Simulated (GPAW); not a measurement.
An input for GPAW 26.7.0 (NiO2 (P-3m1)):

```python
import json
import numpy as np
from gpaw.mpi import world
from gpaw.response.g0w0 import G0W0

gw = G0W0('full.gpw',
    filename='gw',
    kpts=[0, 6, 12],
    bands=(12, 16),
    ecut=80,
    nbands=50,
    integrate_gamma='WS',
    ppa=True)
gw.calculate()
res = {mode: {k: v for k, v in r.items() if k != 'sigma_eskwn'}
       for mode, r in gw.all_results.items()}

if world.rank == 0:
    with open('result.json', 'w') as f:
        json.dump(res, f, default=lambda x: x.tolist())
```

```sh
mpirun -n 4 gpaw python run.py
```

The stored states that it reads are on a 6×6×4 mesh. Symmetry: P-3m1, No. 164, trigonal system. The conventional cell has a = 2.799 Å, b = 2.799 Å, c = 4.618 Å, α = 90.00°, β = 90.00°, γ = 120.00°. Nearest to Ni lie 6 O at 1.88 Å. Nearest to O lie 3 Ni at 1.88 Å. Farther neighbours and most contacts between anions are not listed.

Estimate wall time and host memory on 4 MPI ranks of Arm Neoverse V2, shared host.

It took 32 s; on shared hardware allow 16 s to 64 s. Peak host memory was 1.1 GiB.

The screening grows as filled bands × empty bands × pairs of k points, times the square of the screening basis for the matrix.

[Paths, hosts, dates, memory and timing lines, banners, echoed tables and standing remarks are left out of the program output.]

[Logs are printed without paths, hosts, clocks, repeated set-up lines and the standing remarks that a program may print on its own settings, such as how far it seeks lower states.]

[Runs of the session that timed out or met a known fault of the program may be left out.]

[Hosts, paths, dates, database ids (printed as entryN), source tags and the programs' standing remarks are cut or masked in the printed files.]
